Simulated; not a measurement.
## Phonon-limited resistivity of GePt (Pnma)

Question: is the lattice of GePt (Pnma) stable, and if so, what are its coupling constant and resistivity?

Method: DFT PBE, scalar-relativistic, plane waves, PAW; PAW set soft_1.

**What experiment says.**

“Strong Electron-Phonon Coupling Superconductivity Induced by a Low-lying Phonon in IrGe” (2018, arxiv:1803.07238) reports for PtGe, by low-temperature specific heat fit below 6 K (polycrystalline, solid-state reaction): Sommerfeld coefficient γ (normal-state electronic coefficient, per mol formula unit) 1.39 mJ/(mol K²).

Most raw output is cut from this account.

### Step 1. The starting structure

It takes space group Pnma (No. 62, orthorhombic). Conventional cell: a = 5.719 Å, b = 3.697 Å, c = 6.084 Å, α = 90.00°, β = 90.00°, γ = 90.00°. Nearest to Ge lie 6 Pt at 2.48 to 2.65 Å. Pt has 6 Ge at 2.48 to 2.65 Å nearest. Farther neighbours are not listed.

Coordinates:

```cif
data_structure
_symmetry_space_group_name_H-M 'P 1'
_symmetry_Int_Tables_number 1
_cell_length_a 5.7190
_cell_length_b 3.6970
_cell_length_c 6.0840
_cell_angle_alpha 90.000
_cell_angle_beta 90.000
_cell_angle_gamma 90.000
_cell_volume 128.63
loop_
_atom_site_label
_atom_site_type_symbol
_atom_site_fract_x
_atom_site_fract_y
_atom_site_fract_z
_atom_site_occupancy
Ge1 Ge 0.18500 0.25000 0.59000 1
Ge2 Ge 0.31500 0.75000 0.09000 1
Ge3 Ge 0.68500 0.25000 0.91000 1
Ge4 Ge 0.81500 0.75000 0.41000 1
Pt5 Pt 0.99950 0.25000 0.19080 1
Pt6 Pt 0.50050 0.75000 0.69080 1
Pt7 Pt 0.49950 0.25000 0.30920 1
Pt8 Pt 0.00050 0.75000 0.80920 1
```

### Step 2. Rough relaxation

The start is far from rest, so a relaxation with loose thresholds does the first part.

Contents of input.yaml:

```yaml
crystal:
  lattice:
    - [5.719, 0.0, 0.0]
    - [0.0, 3.697, 0.0]
    - [0.0, 0.0, 6.084]
  atoms:
    - { symbol: Ge, position: [0.185, 0.25, 0.59] }
    - { symbol: Ge, position: [0.315, 0.75, 0.09] }
    - { symbol: Ge, position: [0.685, 0.25, 0.91] }
    - { symbol: Ge, position: [0.815, 0.75, 0.41] }
    - { symbol: Pt, position: [0.9995, 0.25, 0.1908] }
    - { symbol: Pt, position: [0.5005, 0.75, 0.6908] }
    - { symbol: Pt, position: [0.4995, 0.25, 0.3092] }
    - { symbol: Pt, position: [0.0005, 0.75, 0.8092] }
kpoints:
  mp_grid: { grid: [4, 6, 4] }
hamiltonian:
  xc: pbe
  pseudopotentials: { kind: paw, paw: { folder: soft_1 } }
scf:
  occupations: { method: gaussian, width: 0.1 }
output:
  forces: true
  stress: true
  eigenvalues: true
relax:
  adjacent_minimum: "off"
  f_tol: 0.05
  max_steps: 80
  cell: { stress_tol: 0.5 }
```

The run is started by

```
$ dft run input.yaml --threads 8 --pin off --max-ram 20480MiB --backend cpu --events-out ev --progress --plain --runs-dir out
```

Run time: 14 s. Hardware: 8 threads of Arm Neoverse V2, shared host; peak memory 0.89 GiB; 1.7 min of CPU time.

Relaxation path:

```
step  energy less that of the first step (eV)  largest force component (eV/Å)  pressure (GPa)  volume (Å³)
   1                                   0.0000                          0.1016            8.30       128.63
   2                                  -0.0747                          0.0509           -4.46       139.75
   3                                  -0.1500                          0.0197           -0.50       135.47
   4                                  -0.1517                          0.0152            0.09       134.84
  5*                                  -0.1546                          0.0153            0.08       134.84
```

Relaxation steps marked * repeat the geometry before them on a plane-wave basis chosen anew for their cell, so energy and pressure can jump there.

The run keeps the 8 symmetry operations that it works with, so distortions that break them were not tested.

```
conventional cell, symmetrised  before  after  change
                         a (Å)   5.719  5.830  +1.9 %
                         b (Å)   3.697  3.744  +1.3 %
                         c (Å)   6.084  6.177  +1.5 %
              volume (Å³/atom)   16.08  16.86  +4.8 %
```

The atoms that moved most (Å, as changes of fractional coordinates times the final cell):

```
atom      dx     dy      dz  length
 Ge2  -0.005  0.000  -0.013   0.014
 Ge1   0.005  0.000  -0.013   0.014
 Ge4  -0.005  0.000   0.013   0.014
 Ge3   0.005  0.000   0.013   0.014
 Pt6   0.010  0.000   0.009   0.013
 Pt7  -0.010  0.000  -0.009   0.013
 Pt5  -0.010  0.000   0.009   0.013
 Pt8   0.010  0.000  -0.009   0.013
```

This step gave:

| Item | Value |
| --- | --- |
| pressure | 0.08060 GPa |
| volume per atom | 16.86 Å³/atom |
| metallic on mesh | yes |
| gap on the k-mesh | 0 eV |

The largest force is now 0.015 eV/Å and the largest stress component 0.13 GPa.

### Step 3. Relaxation

The structure is brought to rest under this functional.

Contents of input.yaml:

```yaml
crystal:
  lattice:
    - [5.8302128621, 0.0, 0.0]
    - [0.0, 3.7444243012, 0.0]
    - [0.0, 0.0, 6.1766308443]
  atoms:
    - { symbol: Ge, position: [0.1858005168, 0.25, 0.5879199277] }
    - { symbol: Ge, position: [0.3141994832, 0.75, 0.0879199277] }
    - { symbol: Ge, position: [0.6858005168, 0.25, 0.9120800723] }
    - { symbol: Ge, position: [0.8141994832, 0.75, 0.4120800723] }
    - { symbol: Pt, position: [0.9978672043, 0.25, 0.1922048413] }
    - { symbol: Pt, position: [0.5021327957, 0.75, 0.6922048413] }
    - { symbol: Pt, position: [0.4978672043, 0.25, 0.3077951587] }
    - { symbol: Pt, position: [0.0021327957, 0.75, 0.8077951587] }
kpoints:
  mp_grid: { grid: [4, 8, 4] }
hamiltonian:
  xc: pbe
  pseudopotentials: { kind: paw, paw: { folder: soft_1 } }
scf:
  occupations: { method: gaussian, width: 0.1 }
output:
  forces: true
  stress: true
  eigenvalues: true
relax:
  adjacent_minimum: "off"
  f_tol: 0.005
  max_steps: 80
  cell: { stress_tol: 0.05 }
```

Elapsed: 17 s, on 8 threads; peak memory 0.95 GiB.

Step by step:

```
step  energy less that of the first step (eV)  largest force component (eV/Å)  pressure (GPa)  volume (Å³)
   1                                   0.0000                          0.0285            0.07       134.84
   2                                  -0.0007                          0.0163           -0.10       135.11
   3                                  -0.0009                          0.0022            0.03       134.96
   4                                  -0.0009                          0.0019            0.00       134.99
   5                                  -0.0010                          0.0019            0.00       134.99
```

The log counts 1 steps on a newly chosen plane-wave basis, not all of them marked here; energy and pressure can jump at such steps.

```
conventional cell, symmetrised  before  after  change
                         a (Å)   5.830  5.818  -0.2 %
                         b (Å)   3.744  3.759  +0.4 %
                         c (Å)   6.177  6.172  -0.1 %
              volume (Å³/atom)   16.86  16.87  +0.1 %
```

Numbers from this step:

| Property | Result |
| --- | --- |
| pressure | 5.47e-4 GPa |
| volume per atom | 16.87 Å³/atom |

The largest force is now 0.0019 eV/Å and the largest stress component 0.013 GPa.

### Step 4. Tight relaxation

Residual forces and stress shift phonon frequencies, so the cell is relaxed again, with tight thresholds and the mesh and smearing of this input.

Contents of input.yaml:

```yaml
crystal:
  lattice:
    - [5.8182477411, 0.0, 0.0]
    - [0.0, 3.7590262554, 0.0]
    - [0.0, 0.0, 6.1720571193]
  atoms:
    - { symbol: Ge, position: [0.186643892, 0.25, 0.5888249443] }
    - { symbol: Ge, position: [0.313356108, 0.75, 0.0888249443] }
    - { symbol: Ge, position: [0.686643892, 0.25, 0.9111750557] }
    - { symbol: Ge, position: [0.813356108, 0.75, 0.4111750557] }
    - { symbol: Pt, position: [0.9976311748, 0.25, 0.1926281692] }
    - { symbol: Pt, position: [0.5023688252, 0.75, 0.6926281692] }
    - { symbol: Pt, position: [0.4976311748, 0.25, 0.3073718308] }
    - { symbol: Pt, position: [0.0023688252, 0.75, 0.8073718308] }
kpoints:
  mp_grid: { grid: [5, 8, 5] }
hamiltonian:
  xc: pbe
  pseudopotentials: { kind: paw, paw: { folder: soft_1 } }
scf:
  occupations: { method: methfessel_paxton, width: 0.2 }
output:
  forces: true
  stress: true
  eigenvalues: true
relax:
  adjacent_minimum: "off"
  f_tol: 0.001
  max_steps: 60
  cell: { stress_tol: 0.01 }
```

Run time: 16 s. Hardware: 8 threads; peak memory 0.95 GiB; 2 min of CPU time.

Step by step:

```
step  energy less that of the first step (eV)  largest force component (eV/Å)  pressure (GPa)  volume (Å³)
   1                                   0.0000                          0.0277            0.01       134.99
   2                                  -0.0004                          0.0181            0.08       134.83
   3                                  -0.0006                          0.0010           -0.04       134.98
   4                                  -0.0006                          0.0006            0.00       134.95
   5                                  -0.0006                          0.0006            0.00       134.95
```

The log counts 1 steps on a newly chosen plane-wave basis, not all of them marked here; energy and pressure can jump at such steps.

```
conventional cell, symmetrised  before  after  change
                         a (Å)   5.818  5.811  -0.1 %
                         b (Å)   3.759  3.768  +0.2 %
                         c (Å)   6.172  6.163  -0.1 %
              volume (Å³/atom)   16.87  16.87  -0.0 %
```

Numbers from this step:

```yaml
pressure: 0.003397 GPa
```

The largest force is now 6.4e-4 eV/Å and the largest stress component 0.0071 GPa, small enough for phonons.

### Step 5. Resistivity: q 1×2×1, k 3×4×3, scattering 8×8×8

The cheapest meshes give a first estimate and the cost of a run.

Contents of input.yaml:

```yaml
crystal:
  lattice:
    - [5.8106295347, 0.0, 0.0]
    - [0.0, 3.7683644661, 0.0]
    - [0.0, 0.0, 6.1629491681]
  atoms:
    - { symbol: Ge, position: [0.1862134375, 0.25, 0.5891373902] }
    - { symbol: Ge, position: [0.3137865625, 0.75, 0.0891373902] }
    - { symbol: Ge, position: [0.6862134375, 0.25, 0.9108626098] }
    - { symbol: Ge, position: [0.8137865625, 0.75, 0.4108626098] }
    - { symbol: Pt, position: [0.9979138788, 0.25, 0.1921197681] }
    - { symbol: Pt, position: [0.5020861212, 0.75, 0.6921197681] }
    - { symbol: Pt, position: [0.4979138788, 0.25, 0.3078802319] }
    - { symbol: Pt, position: [0.0020861212, 0.75, 0.8078802319] }
kpoints:
  mp_grid: { grid: [3, 4, 3] }
hamiltonian:
  xc: pbe
  pseudopotentials: { kind: paw, paw: { folder: soft_1 } }
scf:
  occupations: { method: methfessel_paxton, width: 0.2 }
output:
  eigenvalues: true
phonons:
  method: dfpt
  qmesh: [1, 2, 1]
  temperatures: { t_max: 1000, t_step: 50 }
  qpath:
    path:
      - [[0.0, 0.0, 0.0], [0.5, 0.0, 0.0], [0.5, 0.5, 0.0], [0.0, 0.5, 0.0], [0.0, 0.0, 0.0], [0.0, 0.0, 0.5], [0.5, 0.0, 0.5], [0.5, 0.5, 0.5], [0.0, 0.5, 0.5], [0.0, 0.0, 0.5]]
      - [[0.5, 0.0, 0.0], [0.5, 0.0, 0.5]]
      - [[0.0, 0.5, 0.0], [0.0, 0.5, 0.5]]
      - [[0.5, 0.5, 0.0], [0.5, 0.5, 0.5]]
    npoints: 10
  electrical_resistivity:
    mesh: [8, 8, 8]
    temperatures: [20.0, 50.0, 80.0, 100.0, 150.0, 200.0, 273.0, 300.0, 400.0, 500.0, 600.0, 800.0]
  superconductivity: { mesh: [8, 8, 8], eliashberg_equations: false }
  electron_occupations: "off"
```

Run time: 2.1 min. Hardware: 8 threads; peak memory 3.2 GiB.

Numbers from this step:

* zero-point energy: 0.1942 eV/cell
* share of imaginary modes in the plain interpolation between solved wavevectors: 0
* highest frequency, solved or plainly interpolated: 240 cm⁻¹
* Debye temperature (second moment): 266 K
* resistivity at 300 K: 25.87 μΩ cm, mean of the axes
* coupling constant λ: 0.3808
* density of states at the Fermi level: 1.107 states/eV a spin and cell
* log mean phonon energy ħω_log: 9.85 meV
* transport coupling constant λ_tr: 0.4556, 0.375, 0.3924 (xx, yy, zz)
* Drude plasma energy: 3.99, 4.91, 4.189 eV (xx, yy, zz)
* resistivity times mean free path: 20.49, 15.12, 19.11 × 10⁻¹⁶ Ω m² (xx, yy, zz)
* second-moment phonon energy ħω₂: 12.16 meV

Resistivity, by row:

```
T (K)  ρ_xx (μΩ cm)    ρ_yy   ρ_zz  ρ by Ziman's lowest order, mean  ρ by relaxation times, mean  within 2 % of the coarser mesh
   20        0.2373  0.1416  0.216                           0.3021                       0.2056                              no
   50         3.145   1.777   2.59                            2.778                        2.432                              no
   80         6.993   3.884  5.599                            5.754                        5.285                              no
  100         9.524   5.276  7.577                            7.726                        7.173                              no
  150         15.63   8.646  12.36                            12.54                        11.75                              no
  200         21.56   11.92  16.99                            17.23                        16.19                              no
  273         30.06   16.62  23.64                            23.99                        22.56                              no
  300         33.19   18.35  26.08                            26.47                         24.9                              no
  400         44.72   24.76  35.07                            35.65                        33.55                              no
  500         56.24   31.21  44.05                            44.83                        42.19                              no
  600         67.78   37.71  53.06                            54.06                        50.87                              no
  800         91.07   50.93  71.27                            72.76                        68.41                              no
```

By its own test the run is not converged in the mesh. λ = 0.381 and 25.9 μΩ cm at 300 K. The run's own test puts 12 % between its two finest meshes on the component of the resistivity at 300 K that moves most, so it is not converged.

### Step 6. Resistivity: q 1×2×1, k 4×6×4, scattering 8×8×8

The next rung changes the k mesh of the density and its response.

input.yaml, as its differences from that of step 5:

```diff
@@ -15,3 +15,3 @@
 kpoints:
-  mp_grid: { grid: [3, 4, 3] }
+  mp_grid: { grid: [4, 6, 4] }
 hamiltonian:
@@ -37,3 +37,2 @@
     temperatures: [20.0, 50.0, 80.0, 100.0, 150.0, 200.0, 273.0, 300.0, 400.0, 500.0, 600.0, 800.0]
-  superconductivity: { mesh: [8, 8, 8], eliashberg_equations: false }
-  electron_occupations: "off"
+  superconductivity: { mesh: [8, 8, 8] }
```

The job ended after 3.3 min (8 threads; peak memory 2.1 GiB; 25 min of CPU time).

Numbers from this step:

| Item | Value |
| --- | --- |
| zero-point energy | 0.1969 eV/cell |
| highest frequency, solved or plainly interpolated | 240.8 cm⁻¹ |
| Debye temperature (second moment) | 269 K |
| resistivity at 300 K | 24.72 μΩ cm, mean of the axes |
| coupling constant λ | 0.365 |
| density of states at the Fermi level | 1.108 states/eV a spin and cell |
| log mean phonon energy ħω_log | 10.25 meV |
| transport coupling constant λ_tr | 0.439, 0.3548, 0.3756 (xx, yy, zz) |
| Drude plasma energy | 3.987, 4.91, 4.185 eV (xx, yy, zz) |
| second-moment phonon energy ħω₂ | 12.54 meV |

The Eliashberg function α²F has structure finer than the step of the table below, so its rows give means over 1 meV, whole bins alone (the curve runs from 0.117 to 29.7 meV). Peaks (meV: height): α²F 8.0: 0.234, 8.7: 0.226, 11.3: 0.205, 13.4: 0.283, 15.7: 0.0978, 24.1: 0.0696, 27.4: 0.0889; α²F tr 8.0: 0.246, 11.5: 0.221, 13.4: 0.311, 16.2: 0.0978, 24.1: 0.0749, 27.4: 0.0889.

The Eliashberg function α²F by phonon energy; means over each step:

```
phonon energy (meV)      α²F   α²F tr
                  1   1.0e-4   4.4e-5
                  2   9.5e-4   7.4e-4
                  3  0.00371  0.00327
                  4   0.0130   0.0123
                  5   0.0427   0.0479
                  6   0.0593   0.0700
                  7   0.0957    0.100
                  8    0.191    0.204
                  9    0.198    0.206
                 10    0.135    0.146
                 11    0.171    0.188
                 12    0.178    0.188
                 13    0.232    0.255
                 14    0.114    0.127
                 15   0.0307   0.0326
                 16   0.0885   0.0897
                 17   0.0375   0.0414
                 18   0.0284   0.0290
                 19   0.0289   0.0285
                 20   0.0227   0.0246
                 21   0.0238   0.0249
                 22   0.0355   0.0317
                 23   0.0513   0.0548
                 24   0.0570   0.0608
                 25   0.0411   0.0409
                 26   0.0276   0.0242
                 27   0.0660   0.0694
                 28   0.0619   0.0640
                 29   0.0323   0.0326
```

Some states were left unconverged by the eigensolver. By its own test the run is not converged in the mesh. λ = 0.365 and 24.7 μΩ cm at 300 K, against 0.381 and 25.9 in the run with q 1×2×1, k 3×4×3, scattering 8×8×8 (-4.1 % and -4.4 %). The run's own test puts 12 % between its two finest meshes on the component of the resistivity at 300 K that moves most, more than that change; on the next coarser mesh the mean ρ changes by -5.0 % between the two runs, against -4.4 % on the finest.

### Step 7. Coupling and resistivity: scattering mesh 12×16×8

The next rung changes the scattering mesh, which samples the Fermi surface.

input.yaml, as its differences from that of step 6:

```diff
@@ -35,4 +35,4 @@
   electrical_resistivity:
-    mesh: [8, 8, 8]
+    mesh: [12, 16, 8]
     temperatures: [20.0, 50.0, 80.0, 100.0, 150.0, 200.0, 273.0, 300.0, 400.0, 500.0, 600.0, 800.0]
-  superconductivity: { mesh: [8, 8, 8] }
+  superconductivity: { mesh: [12, 16, 8] }
```

Elapsed: 4.8 min, on 8 threads; peak memory 3.8 GiB; 36 min of CPU time.

Numbers from this step:

```
resistivity at 300 K                 : 25.1 μΩ cm, mean of the axes
coupling constant λ                  : 0.3588
density of states at the Fermi level : 1.067 states/eV a spin and cell
log mean phonon energy ħω_log        : 10.21 meV
transport coupling constant λ_tr     : 0.4322, 0.3572, 0.3661 (xx, yy, zz)
Drude plasma energy                  : 4.029, 4.663, 4.069 eV (xx, yy, zz)
resistivity times mean free path     : 19.65, 16.49, 20.5 × 10⁻¹⁶ Ω m² (xx, yy, zz)
second-moment phonon energy ħω₂      : 12.47 meV
```

Some states were left unconverged by the eigensolver. By its own test the run is not converged in the mesh. λ = 0.359 and 25.1 μΩ cm at 300 K, against 0.365 and 24.7 in the run with q 1×2×1, k 4×6×4, scattering 8×8×8 (-1.7 % and +1.5 %). The run's own test puts 9 % between its two finest meshes on the component of the resistivity at 300 K that moves most, more than that change.

(Part 1 of 2 ends here.)

[Logs are printed without paths, hosts, clocks, repeated set-up lines and the standing remarks that a program may print on its own settings, such as how far it seeks lower states.]

[Hosts, paths, dates, database ids (printed as entryN), source tags and the programs' standing remarks are cut or masked in the printed files.]
